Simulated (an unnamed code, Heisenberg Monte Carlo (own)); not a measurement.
# CoC4N6: the spin model worked by hand

Given the computed couplings of CoC4N6, work out by hand what they imply, and check the program's own numbers.

Main program and level: unnamed code; PBEsol with U = 3.5 eV on Co d; plane-wave spin-polarised DFT, collinear, default PAW files, exchange couplings from one run's states.

In doubt: couplings from runs with rigid moments are approximate, which bears on exchange couplings and what follows from them.

## (1) The structure

The structure is orthorhombic, space group Pnnm (No. 58). Conventional cell: a = 5.975 Å, b = 7.043 Å, c = 7.404 Å, α = 90.00°, β = 90.00°, γ = 90.00°. Co has 6 N at 2.09 to 2.15 Å nearest. Nearest to C lie 2 N at 1.16 to 1.32 Å. N has 1 C at 1.16 Å and 1 Co at 2.09 Å nearest. Nearest to N lie 2 C at 1.32 Å and 1 Co at 2.15 Å. Farther neighbours and most contacts between anions are not listed.

Coordinates:

```xyz
22
Lattice="5.9748 0.0000 0.0000 0.0000 7.0433 0.0000 0.0000 0.0000 7.4039" Properties=species:S:1:pos:R:3 pbc="T T T"
Co    0.0000    0.0000    0.0000
Co    2.9874    3.5217    3.7020
C     1.5797    5.9734    4.8318
C     4.3951    1.0699    4.8318
C     1.4077    2.4518    6.2741
C     4.5671    4.5915    6.2741
C     4.3951    1.0699    2.5721
C     1.5797    5.9734    2.5721
C     4.5671    4.5915    1.1298
C     1.4077    2.4518    1.1298
N     1.2481    6.3721    5.8646
N     4.7267    0.6712    5.8646
N     1.7393    2.8504    5.2412
N     4.2355    4.1929    5.2412
N     4.7267    0.6712    1.5393
N     1.2481    6.3721    1.5393
N     4.2355    4.1929    2.1627
N     1.7393    2.8504    2.1627
N     0.9679    1.9193    0.0000
N     5.0069    5.1240    0.0000
N     2.0195    5.4409    3.7020
N     3.9553    1.6024    3.7020
```

## (2) What the run gave

input.yaml reads:

```yaml
crystal:
  lattice:
    - [5.9748, 0.0, 0.0]
    - [0.0, 7.0433, 0.0]
    - [0.0, 0.0, 7.4039]
  atoms:
    - { symbol: Co, position: [0.0, 0.0, 0.0], spin: 2.6 }
    - { symbol: Co, position: [0.5, 0.5, 0.5], spin: 2.6 }
    - { symbol: C, position: [0.2644, 0.8481, 0.6526] }
    - { symbol: C, position: [0.7356, 0.1519, 0.6526] }
    - { symbol: C, position: [0.2356, 0.3481, 0.8474] }
    - { symbol: C, position: [0.7644, 0.6519, 0.8474] }
    - { symbol: C, position: [0.7356, 0.1519, 0.3474] }
    - { symbol: C, position: [0.2644, 0.8481, 0.3474] }
    - { symbol: C, position: [0.7644, 0.6519, 0.1526] }
    - { symbol: C, position: [0.2356, 0.3481, 0.1526] }
    - { symbol: "N", position: [0.2089, 0.9047, 0.7921] }
    - { symbol: "N", position: [0.7911, 0.0953, 0.7921] }
    - { symbol: "N", position: [0.2911, 0.4047, 0.7079] }
    - { symbol: "N", position: [0.7089, 0.5953, 0.7079] }
    - { symbol: "N", position: [0.7911, 0.0953, 0.2079] }
    - { symbol: "N", position: [0.2089, 0.9047, 0.2079] }
    - { symbol: "N", position: [0.7089, 0.5953, 0.2921] }
    - { symbol: "N", position: [0.2911, 0.4047, 0.2921] }
    - { symbol: "N", position: [0.162, 0.2725, 0.0] }
    - { symbol: "N", position: [0.838, 0.7275, 0.0] }
    - { symbol: "N", position: [0.338, 0.7725, 0.5] }
    - { symbol: "N", position: [0.662, 0.2275, 0.5] }
magnetization:
  spin_polarized: true
kpoints:
  mp_grid: { grid: [6, 6, 4] }
  band_path:
    path:
      - [0.0, 0.0, 0.0]
      - [0.5, 0.0, 0.0]
      - [0.5, 0.5, 0.0]
      - [0.0, 0.5, 0.0]
      - [0.0, 0.0, 0.0]
      - [0.0, 0.0, 0.5]
      - [0.5, 0.0, 0.5]
    npoints: 11
hamiltonian:
  xc: pbesol
  hubbard:
    sites: [{ species: Co, l: d, u_eff: 3.5, starting_ns: occupation_matrices }]
    projectors: ortho-atomic
scf:
  occupations: { method: fermi_dirac, width: 0.05 }
  lower_state_search: "off"
output:
  write_bands: true
  eigenstates:
    nscf_kmesh: { grid: [6, 6, 4] }
    top_band: c126
    exchange_couplings: { magnetic: [{ species: Co }] }
checkpoint:
  read: ground.run
```

Started as:

```bash
$ dft run input.yaml --threads 16 --pin off --max-ram 30720MiB --backend cpu --events-out ev --progress --plain --runs-dir out
```

Numbers of over 12 decimals in the logs are rounded to 6 here.

What it wrote:

```text
[...]
k-point 0 ↑: bands = [... 59 lower, 0.9480, 0.9653, 0.9904, 1.0331, 1.1484, 1.2852, 1.3620, 6.2643, ... 21 higher]
  k-point 1 ↑: bands = [... 59 lower, 0.7803, 0.8161, 0.9688, 1.2122, 1.2860, 1.3216, 1.3356, 6.4251, ... 21 higher]
  k-point 2 ↑: bands = [... 59 lower, 0.6859, 0.8145, 0.8145, 1.2304, 1.2304, 1.4530, 1.4530, 6.5069, ... 21 higher]
  k-point 47 ↓: bands = [... 59 lower, 1.4822, 4.2605, 4.2605, 5.0302, 5.0302, 5.6020, 5.6020, 6.6328, ... 21 higher]
Occupation matrices written to <dir>
[key lines of the parts left out:]
SCF converged after 14 iterations
Magnetization: 6.0000 μB (66.0000 up, 60.0000 down)
Free energy (F): -16690.227282 eV
Fermi energy:    2.883285 eV
```

It took 11 min on 16 threads of Arm Neoverse V1, shared host; peak memory 6.4 GiB; 2.8 h of CPU time.

This run about the ferromagnetic state, at constrained moments, gave the couplings below. The convention is E = −Σ J_ij e_i·e_j over ordered pairs of unit vectors, so every pair counts twice and J > 0 favours parallel moments. The Co atoms that carry the moments see the same couplings, so one of them stands for all; s is +1 for neighbours whose moment is parallel in this state and −1 for opposed ones.

```tsv
distance (Å)	neighbours z	s	J (meV)
5.92	8	+1	0.265
5.97	2	+1	-0.00162
7.04	2	+1	-8e-05
7.40	2	+1	-0.0333
```

Shells beyond 7.40 Å are left out: from this cut on the running sum stays, over the next shells, within 2.5 % of the sum out to 11.8 Å, so closeness to the program's value is partly built in; the exercise shows the formula.

## (3) The molecular field

In mean field each spin sees h = 2 J₀ m along its own direction, with J₀ = Σ z s J (the 2 comes from counting each pair twice). For classical unit spins m = coth x − 1/x with x = h/k_BT, which is x/3 for small x, so order sets in at k_BT = 2 J₀/3.

| distance (Å) | z × s × J | term (meV) | running J₀ (meV) | 2 J₀/3k_B (K) |
| --- | --- | --- | --- | --- |
| 5.92 | 8 × (+1) × (0.265) | 2.12 | 2.12 | 16.4 |
| 5.97 | 2 × (+1) × (-0.00162) | -0.00324 | 2.12 | 16.4 |
| 7.04 | 2 × (+1) × (-8e-05) | -1.6e-4 | 2.12 | 16.4 |
| 7.40 | 2 × (+1) × (-0.0333) | -0.0666 | 2.05 | 15.9 |

With k_B = 0.08617 meV/K: T = 2 × 2.05 / (3 × 0.08617) = 15.9 K. The program, summing all shells, gives 15.7 K.

## (4) Energies of other orders

The energy of a collinear order is −Σ z s J a spin, with the signs s of that order. Summed by program over every pair out to 11.8 Å, against the free energies of self-consistent runs at a smearing of 0.05 eV (meV a magnetic atom, above «ferro ++»; q in fractions of the reciprocal vectors of the smallest cell):

| typed order | from the couplings | self-consistent | largest moment (μB) |
| --- | --- | --- | --- |
| antiferro +− | 4.24 | 4.08 | 2.56 |

## (5) What came out

```yaml
j0_from_the_table: 2.05 meV
mean_field_temperature_by_hand: 15.9 K
mean_field_temperature_of_the_program: 15.7 K
```

The table gives J₀ = 2.05 meV and a mean-field temperature of 15.9 K, 1.1 % from the program's value. Summed by distance, the neighbours at 5.92 Å support the order most, with 2.12 meV. The couplings miss the energies of the other orders by up to 4 %; leaving out the last 1 Å of pairs moves the sums by under 0.01 meV. Fluctuations lower the estimate: 11.1 K by Tyablikov, 11.4 K by Monte Carlo (own code), smoothed heat-capacity peak and 12.6 K by its susceptibility peak, against 15.7 K in mean field.

To bear in mind: In sibling runs with other settings (the kind of rotation, the Hubbard U, the functional and Hund's J; 7 of 7 at rigid moments) this order has 99.8 K in mean field; it is not, or not firmly, in 6 (rigid moments, LDA with U = 3.5 eV on Co d, U = 2.1 eV on Co d and U = 4.9 eV on Co d, among others). This exercise is set only for crystals whose listed pairs give the program's mean-field value within 4 %, so that agreement is no test of the method. Temperatures are for classical spins of fixed length. The cell is a database entry; whether it is the phase that this substance takes at low temperature was not checked, so the results belong to this structure alone. The program's own search for lower states was off in the run that this rests on.

[Logs and program files are shortened in this print: banners, set-up blocks, solver, clock and traceback lines can be left out without a mark of their own.]

[Logs are printed without paths, hosts, clocks, repeated set-up lines and the standing remarks that a program may print on its own settings, such as how far it seeks lower states.]

[Hosts, paths, dates, database ids (printed as entryN), source tags and the programs' standing remarks are cut or masked in the printed files.]

[Where a cell is said to come from a database of computed structures, the database is the Materials Project.]
